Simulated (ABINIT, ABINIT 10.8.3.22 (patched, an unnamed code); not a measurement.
# A GW chain in ABINIT: LiF (Griceite)

Wanted: ground state, empty states, screening and self-energy for LiF (Griceite).

Main program and level: ABINIT 10.8.3.22 (patched build); LDA and many-body steps on it, plane waves.

## 1. The structure

The structure is cubic, space group Fm-3m (No. 225). Conventional cell: a = 4.028 Å, b = 4.028 Å, c = 4.028 Å, α = 90.00°, β = 90.00°, γ = 90.00°. Nearest to Li lie 6 F at 2.01 Å. F has 6 Li at 2.01 Å nearest. Farther neighbours and most contacts between anions are not listed.

The cell and positions come from the Crystallography Open Database and are kept as given unless a step says otherwise.

## 2. Ground state

This step: ABINIT 10.8.3.22 (patched build); DFT, LDA, plane waves, norm-conserving pseudopotentials.

The ground-state density comes first.

run.abi reads:

```
acell 3*1.0 Angstrom
rprim 
  0.000000000000 2.014000000000 2.014000000000
  2.014000000000 0.000000000000 2.014000000000
  2.014000000000 2.014000000000 -0.000000000000
ntypat 2
znucl 3 9
natom 2
typat 1 2
xred 
  0.000000000000 0.000000000000 0.000000000000
  0.500000000000 0.500000000000 0.500000000000
pp_dirpath "pseudos"
pseudos "Li.upf, F.upf"
ecut 36
ngkpt 8 8 8
nshiftk 1
shiftk 0 0 0
kptopt 1
chksymbreak 0
nband 10
occopt 1
tolvrs 1e-10
nstep 60
prtwf 0
optforces 0
optstress 0
indata_prefix "in"
outdata_prefix "out"
tmpdata_prefix "tmp"
```

Run with:

```bash
$ abinit run.abi > log
```

Numbers of over 12 decimals in the logs are rounded to 6 here.

The log of the run:

```text
.Version 10.8.3.22 of ABINIT. v10.8.2 released Aug 2026.

 Symmetries : space group Fm -3 m (#225); Bravais cF (face-center cubic)
================================================================================
 Values of the parameters that define the memory need of the present run
     intxc =       0    ionmov =       0      iscf =       7    lmnmax =       5
     lnmax =       5     mgfft =      30  mpssoang =       3    mqgrid =    3001
     natom =       2  nloc_mem =       1    nspden =       1   nspinor =       1
    nsppol =       1      nsym =      48    n1xccc =    2501    ntypat =       2
    occopt =       1   xclevel =       1
-    mband =          10        mffmem =           1         mkmem =          29
       mpw =        1155          nfft =       27000          nkpt =          29
================================================================================
  Rough estimation (10% accuracy) of disk space for files :
================================================================================

--------------------------------------------------------------------------------
------------- Echo of variables that govern the present computation ------------
--------------------------------------------------------------------------------
 -outvars: echo values of preprocessed input variables --------
            acell      1.8897261259E+00  1.8897261259E+00  1.8897261259E+00 Bohr

      chksymbreak           0
             ecut      3.60000000E+01 Hartree
-          fftalg         112

              ixc       -1012
              kpt      0.00000000E+00  0.00000000E+00  0.00000000E+00
                       1.25000000E-01  0.00000000E+00  0.00000000E+00
                       2.50000000E-01  0.00000000E+00  0.00000000E+00
                       3.75000000E-01  0.00000000E+00  0.00000000E+00
                       5.00000000E-01  0.00000000E+00  0.00000000E+00
                       1.25000000E-01  1.25000000E-01  0.00000000E+00
                       2.50000000E-01  1.25000000E-01  0.00000000E+00
                       3.75000000E-01  1.25000000E-01  0.00000000E+00
                       5.00000000E-01  1.25000000E-01  0.00000000E+00
   [... 18 further rows ...]
                      -3.75000000E-01  5.00000000E-01  1.25000000E-01
                      -2.50000000E-01  5.00000000E-01  2.50000000E-01
         kptrlatt        8    0    0      0    8    0      0    0    8
          kptrlen      4.30589384E+01
P           mkmem          29
            natom           2
            nband          10
            ngfft          30      30      30
             nkpt          29
            nstep          60
             nsym          48
           ntypat           2
              occ      2.000000  2.000000  2.000000  2.000000  2.000000  0.000000
                       0.000000  0.000000  0.000000  0.000000
        optforces           0
        optstress           0
            prtwf           0
            rprim      0.0000000000E+00  2.0140000000E+00  2.0140000000E+00
[...]
spgroup         225

           tolvrs      1.00000000E-10

             xred      0.0000000000E+00  0.0000000000E+00  0.0000000000E+00
[...]
znucl        3.00000    9.00000

================================================================================

 chkinp: Checking input parameters for consistency.

================================================================================
== DATASET  1 ==================================================================
-   mpi_nproc: 1, omp_nthreads: -1 (-1 if OMP is not activated)

--- !DatasetInfo
iteration_state: {dtset: 1, }
dimensions: {natom: 2, nkpt: 29, mband: 10, nsppol: 1, nspinor: 1, nspden: 1, mpw: 1155, }
cutoff_energies: {ecut:  36.0, pawecutdg:  -1.0, }
electrons: {nelect:   1.00000000E+01, charge:   0.00000000E+00, occopt:   1.00000000E+00, tsmear:   1.00000000E-02, }

 Real(R)+Recip(G) space primitive vectors, cartesian coordinates (Bohr,Bohr^-1):
 R(1)=  0.0000000  3.8059084  3.8059084  G(1)= -0.1313747  0.1313747  0.1313747
 R(2)=  3.8059084  0.0000000  3.8059084  G(2)=  0.1313747 -0.1313747  0.1313747
 R(3)=  3.8059084  3.8059084  0.0000000  G(3)=  0.1313747  0.1313747 -0.1313747
 Unit cell volume ucvol=  1.1025670E+02 bohr^3
 Angles (23,13,12)=  6.00000000E+01  6.00000000E+01  6.00000000E+01 degrees

 getcut: wavevector=  0.0000  0.0000  0.0000  ngfft=  30  30  30
         ecut(hartree)=     36.000   => boxcut(ratio)=   2.06592

--- Pseudopotential description ------------------------------------------------
- Li Generated using ONCVPSP code by D. R. Hamann
-  3.00000   3.00000  180309                  znucl, zion, pspdat
12 -1012 1 -1 1944                            pspcod,pspxc,lmax,lloc,mmax
     nproj     2     2     0
  pspatm : epsatm=    2.61415252
         --- l  ekb(1:nproj) -->
[...]
pspatm: atomic psp has been read  and splines computed

- F Generated using ONCVPSP code by D. R. Hamann
-  9.00000   7.00000  201202                  znucl, zion, pspdat
12 -1012 2 -1 824                             pspcod,pspxc,lmax,lloc,mmax
     nproj     2     2     1
  pspatm : epsatm=    4.94580260
         --- l  ekb(1:nproj) -->
[...]
1   -4.029087   -1.312559
             2   -2.364936
 pspatm: atomic psp has been read  and splines computed

   7.55995512E+01                                ecore*ucvol(ha*bohr**3)
--------------------------------------------------------------------------------

_setup2: Arith. and geom. avg. npw (full set) are    1137.021    1137.006

================================================================================

--- !BeginCycle
iteration_state: {dtset: 1, }
solver: {iscf: 7, nstep: 60, nline: 4, wfoptalg: 0, }
tolerances: {tolvrs: 1.00E-10, }

     iter   Etot(hartree)      deltaE(h)  residm     vres2
 ETOT  1  -31.789549230694    -3.179E+01 1.919E-01 7.898E+01
 ETOT  2  -31.805428927075    -1.588E-02 6.233E-04 6.186E+01
 ETOT  3  -31.829565212621    -2.414E-02 1.267E-03 1.289E+00
 ETOT  4  -31.829981746077    -4.165E-04 1.304E-04 9.793E-04
 ETOT  5  -31.829982094784    -3.487E-07 1.079E-04 1.648E-06
 ETOT  6  -31.829982094959    -1.746E-10 7.580E-05 7.766E-08
 ETOT  7  -31.829982094971    -1.234E-11 7.049E-05 1.104E-08
 ETOT  8  -31.829982094975    -3.737E-12 4.720E-05 9.244E-11

 At SCF step    8       vres2   =  9.24E-11 < tolvrs=  1.00E-10 =>converged.

--- !ResultsGS
iteration_state: {dtset: 1, }
comment   : Summary of ground state results
lattice_vectors:
- [  0.0000000,   3.8059084,   3.8059084, ]
- [  3.8059084,   0.0000000,   3.8059084, ]
- [  3.8059084,   3.8059084,  -0.0000000, ]
lattice_lengths: [   5.38237,    5.38237,    5.38237, ]
lattice_angles: [ 60.000,  60.000,  60.000, ] # degrees, (23, 13, 12)
lattice_volume:   1.1025670E+02
convergence: {deltae: -3.737E-12, res2:  9.244E-11, residm:  4.720E-05, diffor:  0.000E+00, }
etotal    :  -3.18299821E+01
entropy   :   0.00000000E+00
fermie    :  -5.01817454E-02
cartesian_stress_tensor: null
pressure_GPa: null
xred      :
- [  0.0000E+00,   0.0000E+00,   0.0000E+00, Li]
- [  5.0000E-01,   5.0000E-01,   5.0000E-01,  F]
cartesian_forces: null
force_length_stats: {min: null, max: null, mean: null, }

 Integrated electronic density in atomic spheres:
 ------------------------------------------------
 Atom  Sphere_radius  Integrated_density
    1        2.00000          2.34361098
    2        2.00000          7.06344912
================================================================================

 ----iterations are completed or convergence reached----

 Mean square residual over all n,k,spin=   22.355E-08; max=  47.202E-06
 reduced coordinates (array xred) for    2 atoms
       0.000000000000      0.000000000000      0.000000000000
       0.500000000000      0.500000000000      0.500000000000
 rms dE/dt=  0.0000E+00; max dE/dt=  0.0000E+00; dE/dt below (all hartree)
    1       0.000000000000      0.000000000000      0.000000000000
    2       0.000000000000      0.000000000000      0.000000000000

 cartesian coordinates (angstrom) at end:
    1      0.000000     0.000000     0.000000
    2      2.014000     2.014000     2.014000
 length scales=  1.889726125908  1.889726125908  1.889726125908 bohr
              =  1.000000000000  1.000000000000  1.000000000000 angstroms
 prteigrs : about to open file out_EIG
 Fermi (or HOMO) energy (hartree) =  -0.05018   Average Vxc (hartree)=  -0.39142
 Eigenvalues (hartree) for nkpt=  29  k points:
 kpt#   1, nband= 10, wtk=  0.00195, kpt=  0.0000  0.0000  0.0000 (reduced coord)
  -1.50840   -0.76724   -0.05018   -0.05018   -0.05018    0.27557    0.81338    0.81338
   0.81338    0.83141
 prteigrs : prtvol=0 or 1, do not print more k-points.

--- !EnergyTerms
iteration_state     : {dtset: 1, }
comment             : Components of total free energy in Hartree
kinetic             :  2.13566420044117E+01
hartree             :  8.21696999463972E+00
xc                  : -7.05550569308440E+00
Ewald energy        : -2.04741383175823E+01
psp_core            :  6.85668535977648E-01
local_psp           : -2.73398394060627E+01
non_local_psp       : -7.21977921327457E+00
total_energy        : -3.18299820949749E+01
total_energy_eV     : -8.66137936989022E+02
band_energy         : -5.07604687137781E+00

== END DATASET(S) ==============================================================
================================================================================

 -outvars: echo values of variables after computation  --------
           etotal     -3.1829982095E+01
            nband          10
             nkpt          29
          spgroup         225
 [... the other variables as echoed above ...]

 Calculation completed.
```

Run time: 8 s. Hardware: 1 MPI rank of Arm Neoverse V1, shared host; peak memory 0.06 GiB.

This step gave:

* total energy: -866.1379 eV
* gap: 8.864 eV
* k of the valence top: 0, 0, 0
* k of the conduction bottom: 0, 0, 0
* least direct gap: 8.864 eV

The gap is direct, at Γ.

## 3. Bands along the symmetry lines

The cheap functional maps the bands first; the places of the edges decide which points the dearer methods must see.

run.abi reads:

```
acell 3*1.0 Angstrom
rprim 
  0.000000000000 2.014000000000 2.014000000000
  2.014000000000 0.000000000000 2.014000000000
  2.014000000000 2.014000000000 -0.000000000000
ntypat 2
znucl 3 9
natom 2
typat 1 2
xred 
  0.000000000000 0.000000000000 0.000000000000
  0.500000000000 0.500000000000 0.500000000000
pp_dirpath "pseudos"
pseudos "Li.upf, F.upf"
ecut 36
iscf -2
irdden 1
kptopt 0
nkpt 50
kpt 
  0.00000000 0.00000000 0.00000000
  0.06250000 0.00000000 0.06250000
  0.12500000 0.00000000 0.12500000
  0.18750000 0.00000000 0.18750000
  0.25000000 0.00000000 0.25000000
  0.31250000 0.00000000 0.31250000
  0.37500000 0.00000000 0.37500000
  0.43750000 0.00000000 0.43750000
  0.50000000 0.00000000 0.50000000
  0.51562500 0.03125000 0.51562500
  0.53125000 0.06250000 0.53125000
  0.54687500 0.09375000 0.54687500
  0.56250000 0.12500000 0.56250000
  0.57812500 0.15625000 0.57812500
  0.59375000 0.18750000 0.59375000
  0.60937500 0.21875000 0.60937500
  0.62500000 0.25000000 0.62500000
  0.37500000 0.37500000 0.75000000
  0.32812500 0.32812500 0.65625000
  0.28125000 0.28125000 0.56250000
  0.23437500 0.23437500 0.46875000
  0.18750000 0.18750000 0.37500000
  0.14062500 0.14062500 0.28125000
  0.09375000 0.09375000 0.18750000
  0.04687500 0.04687500 0.09375000
  0.00000000 0.00000000 0.00000000
  0.06250000 0.06250000 0.06250000
  0.12500000 0.12500000 0.12500000
  0.18750000 0.18750000 0.18750000
  0.25000000 0.25000000 0.25000000
  0.31250000 0.31250000 0.31250000
  0.37500000 0.37500000 0.37500000
  0.43750000 0.43750000 0.43750000
  0.50000000 0.50000000 0.50000000
  0.50000000 0.46875000 0.53125000
  0.50000000 0.43750000 0.56250000
  0.50000000 0.40625000 0.59375000
  0.50000000 0.37500000 0.62500000
  0.50000000 0.34375000 0.65625000
  0.50000000 0.31250000 0.68750000
  0.50000000 0.28125000 0.71875000
  0.50000000 0.25000000 0.75000000
  0.50000000 0.21875000 0.71875000
  0.50000000 0.18750000 0.68750000
  0.50000000 0.15625000 0.65625000
  0.50000000 0.12500000 0.62500000
  0.50000000 0.09375000 0.59375000
  0.50000000 0.06250000 0.56250000
  0.50000000 0.03125000 0.53125000
  0.50000000 0.00000000 0.50000000
istwfk *1
nband 12
nbdbuf 2
tolwfr 1e-08
nstep 40
prtwf 0
prtvol 0
indata_prefix "in"
outdata_prefix "out"
tmpdata_prefix "tmp"
```

Run with:

```bash
$ abinit run.abi > log
```

The log of the run:

```text
.Version 10.8.3.22 of ABINIT. v10.8.2 released Aug 2026.

 Symmetries : space group Fm -3 m (#225); Bravais cF (face-center cubic)
[... echo of the input left out ...]
== DATASET  1 ==================================================================
-   mpi_nproc: 1, omp_nthreads: -1 (-1 if OMP is not activated)

--- !DatasetInfo
iteration_state: {dtset: 1, }
dimensions: {natom: 2, nkpt: 50, mband: 12, nsppol: 1, nspinor: 1, nspden: 1, mpw: 1159, }
cutoff_energies: {ecut:  36.0, pawecutdg:  -1.0, }
electrons: {nelect:   1.00000000E+01, charge:   0.00000000E+00, occopt:   1.00000000E+00, tsmear:   1.00000000E-02, }

 Real(R)+Recip(G) space primitive vectors, cartesian coordinates (Bohr,Bohr^-1):
 R(1)=  0.0000000  3.8059084  3.8059084  G(1)= -0.1313747  0.1313747  0.1313747
 R(2)=  3.8059084  0.0000000  3.8059084  G(2)=  0.1313747 -0.1313747  0.1313747
 R(3)=  3.8059084  3.8059084  0.0000000  G(3)=  0.1313747  0.1313747 -0.1313747
 Unit cell volume ucvol=  1.1025670E+02 bohr^3
 Angles (23,13,12)=  6.00000000E+01  6.00000000E+01  6.00000000E+01 degrees

 getcut: wavevector=  0.0000  0.0000  0.0000  ngfft=  30  30  30
         ecut(hartree)=     36.000   => boxcut(ratio)=   2.06592

--- Pseudopotential description ------------------------------------------------
- Li Generated using ONCVPSP code by D. R. Hamann
-  3.00000   3.00000  180309                  znucl, zion, pspdat
12 -1012 1 -1 1944                            pspcod,pspxc,lmax,lloc,mmax
     nproj     2     2     0
  pspatm : epsatm=    2.61415252
         --- l  ekb(1:nproj) -->
             0   -4.854561   -1.448487
             1   -2.179236   -0.444438
 pspatm: atomic psp has been read  and splines computed

- F Generated using ONCVPSP code by D. R. Hamann
-  9.00000   7.00000  201202                  znucl, zion, pspdat
12 -1012 2 -1 824                             pspcod,pspxc,lmax,lloc,mmax
     nproj     2     2     1
  pspatm : epsatm=    4.94580260
         --- l  ekb(1:nproj) -->
             0    6.487052    1.061847
[...]
2   -2.364936
 pspatm: atomic psp has been read  and splines computed

--------------------------------------------------------------------------------

================================================================================
 prteigrs : about to open file out_EIG
 Non-SCF case, kpt    1 (  0.00000  0.00000  0.00000), residuals and eigenvalues=
  9.19E-10  4.06E-09  8.18E-10  2.14E-09  8.37E-09  1.23E-09  3.78E-09  7.37E-09
  1.37E-09  1.82E-09  2.11E-09  6.97E-09
 -1.5084E+00 -7.6724E-01 -5.0181E-02 -5.0181E-02 -5.0181E-02  2.7557E-01
  8.1338E-01  8.1338E-01  8.1338E-01  8.3141E-01  8.3141E-01  8.3141E-01
 Non-SCF case, kpt    2 (  0.06250  0.00000  0.06250), residuals and eigenvalues=
  6.26E-10  2.96E-09  2.00E-09  6.97E-10  3.29E-09  4.38E-09  2.54E-09  5.48E-09
  1.44E-09  9.67E-09  9.41E-09  5.08E-09
 -1.5083E+00 -7.6647E-01 -5.4037E-02 -5.1673E-02 -5.1673E-02  2.8142E-01
[...]
Non-SCF case, kpt    3 (  0.12500  0.00000  0.12500), residuals and eigenvalues=
  9.39E-10  1.37E-09  4.32E-09  2.15E-09  7.94E-09  5.97E-09  2.21E-09  4.14E-09
  8.64E-10  4.61E-09  2.92E-08  1.09E-07
[...]
Non-SCF case, kpt   49 (  0.50000  0.03125  0.53125), residuals and eigenvalues=
[...]
Non-SCF case, kpt   50 (  0.50000  0.00000  0.50000), residuals and eigenvalues=
[...]
-1.5052E+00 -7.4041E-01 -1.6380E-01 -8.7778E-02 -8.7778E-02  4.8021E-01
  5.4165E-01  5.8147E-01  6.7718E-01  6.7718E-01  1.1689E+00  1.3475E+00

--- !ResultsGS
iteration_state: {dtset: 1, }
comment   : Summary of ground state results
lattice_vectors:
- [  0.0000000,   3.8059084,   3.8059084, ]
- [  3.8059084,   0.0000000,   3.8059084, ]
- [  3.8059084,   3.8059084,  -0.0000000, ]
lattice_lengths: [   5.38237,    5.38237,    5.38237, ]
lattice_angles: [ 60.000,  60.000,  60.000, ] # degrees, (23, 13, 12)
lattice_volume:   1.1025670E+02
convergence: {deltae:  0.000E+00, res2:  0.000E+00, residm:  9.984E-09, diffor:  0.000E+00, }
etotal    :  -3.18299821E+01
entropy   :   0.00000000E+00
fermie    :  -5.01817454E-02
cartesian_stress_tensor: null
pressure_GPa: null
xred      :
- [  0.0000E+00,   0.0000E+00,   0.0000E+00, Li]
- [  5.0000E-01,   5.0000E-01,   5.0000E-01,  F]
cartesian_forces: null
force_length_stats: {min: null, max: null, mean: null, }

 Integrated electronic density in atomic spheres:
 ------------------------------------------------
 Atom  Sphere_radius  Integrated_density
[...]
================================================================================

 ----iterations are completed or convergence reached----

 Mean square residual over all n,k,spin=   33.976E-10; max=  99.842E-10
 reduced coordinates (array xred) for    2 atoms
       0.000000000000      0.000000000000      0.000000000000
       0.500000000000      0.500000000000      0.500000000000

 cartesian coordinates (angstrom) at end:
[...]
length scales=  1.889726125908  1.889726125908  1.889726125908 bohr
              =  1.000000000000  1.000000000000  1.000000000000 angstroms
 prteigrs : about to open file out_EIG
 Eigenvalues (hartree) for nkpt=  50  k points:
 kpt#   1, nband= 12, wtk=  1.00000, kpt=  0.0000  0.0000  0.0000 (reduced coord)
[...]
kpt#   2, nband= 12, wtk=  1.00000, kpt=  0.0625  0.0000  0.0625 (reduced coord)
[...]
kpt#   3, nband= 12, wtk=  1.00000, kpt=  0.1250  0.0000  0.1250 (reduced coord)
[...]
kpt#  49, nband= 12, wtk=  1.00000, kpt=  0.5000  0.0313  0.5313 (reduced coord)
  -1.50523   -0.74045   -0.16317   -0.08865   -0.08748    0.48025    0.53873    0.58135
   0.67587    0.68372    1.17027    1.35503
 kpt#  50, nband= 12, wtk=  1.00000, kpt=  0.5000  0.0000  0.5000 (reduced coord)
  -1.50523   -0.74041   -0.16380   -0.08778   -0.08778    0.48021    0.54165    0.58147
   0.67718    0.67718    1.16894    1.34752

== END DATASET(S) ==============================================================
================================================================================

 -outvars: echo values of variables after computation  --------
            nband          12
             nkpt          50
          spgroup         225
 [... the other variables as echoed above ...]

 Calculation completed.
```

Wall time 6.8 s (1 MPI rank); peak memory 0.06 GiB.

Numbers from this step:

```yaml
gap: 8.863 eV
k_of_the_valence_top: 0.0469, 0.0469, 0.0938
k_of_the_conduction_bottom: 0, 0, 0
least_direct_gap: 8.864 eV
```

The gap is 8.863 eV, −0.001 eV from the run before at this level.

Electronic bands along the path, in eV, zero at the top of the highest filled band; v1 is the highest filled band, c1 the lowest empty one:

```tsv
point	v4	v3	v2	v1	c1	c2	c3	c4
Γ	-19.51	0.00	0.00	0.00	8.86	23.50	23.50	23.50
halfway	-19.20	-1.46	-0.52	-0.52	11.14	18.38	19.36	20.19
X	-18.78	-3.09	-1.02	-1.02	14.43	16.10	17.19	19.79
halfway	-18.79	-2.96	-1.21	-0.95	14.44	15.44	17.39	19.62
U	-18.83	-2.57	-1.60	-0.75	14.11	14.52	18.12	19.23
jump to K	-18.83	-2.57	-1.60	-0.75	14.11	14.52	18.12	19.23
halfway	-19.20	-1.53	-0.78	-0.09	10.80	16.57	19.55	19.74
Γ	-19.51	0.00	0.00	0.00	8.86	23.50	23.50	23.50
halfway	-19.30	-1.39	-0.12	-0.12	10.07	17.56	20.13	20.13
L	-19.07	-2.56	-0.23	-0.23	10.43	16.39	18.47	18.47
halfway	-18.94	-2.38	-1.26	-0.49	12.17	15.36	18.53	18.83
W	-18.81	-2.14	-2.14	-0.81	14.67	14.67	17.05	18.95
halfway	-18.80	-2.83	-1.37	-0.92	14.46	15.33	17.13	19.34
X	-18.78	-3.09	-1.02	-1.02	14.43	16.10	17.19	19.79
```

The electronic bands as a text plot (rows in eV, shown from -8.0 to 14.9 only):

```
   14.4 |          +++++++++                            +++++++++
   13.4 |         +        +                            +
   12.5 |       ++          ++                        ++
   11.5 |     ++              ++                     +
   10.6 |    +                  +++          ++++++++
    9.6 |  ++                      ++    ++++
    8.7 |++                          ++++
    7.7 |
    6.8 |
    5.8 |
    4.9 |
    3.9 |
    3.0 |
    2.0 |
    1.0 |
    0.1 |*****              *************************
   -0.9 |  *****************  *******    ***        *************
   -1.8 |     ****       ********           ****       *******
   -2.8 |         *********                     ********   ******
   -3.7 |
   -4.7 |
   -5.6 |
   -6.6 |
   -7.5 |
         Γ           X  U|K            Γ         L        W     X
```

(Part 1 of 2 ends here.)

[Paths, hosts, dates, memory and timing lines, banners, echoed tables and standing remarks are left out of the program output.]

[Logs are printed without paths, hosts, clocks, repeated set-up lines and the standing remarks that a program may print on its own settings, such as how far it seeks lower states.]

[Runs of the session that timed out or met a known fault of the program may be left out.]

[Hosts, paths, dates, database ids (printed as entryN), source tags and the programs' standing remarks are cut or masked in the printed files.]

[G0W0 gaps are taken among the corrected bands and points alone; a level outside them can change the order at an edge.]

[Where the unnamed code stands beside ABINIT at settings called matched, ABINIT's density can come from a denser mesh and the files from another edition; pairs whose starting gaps differed by over 0.03 eV were left out, so agreement reads better than it is.]
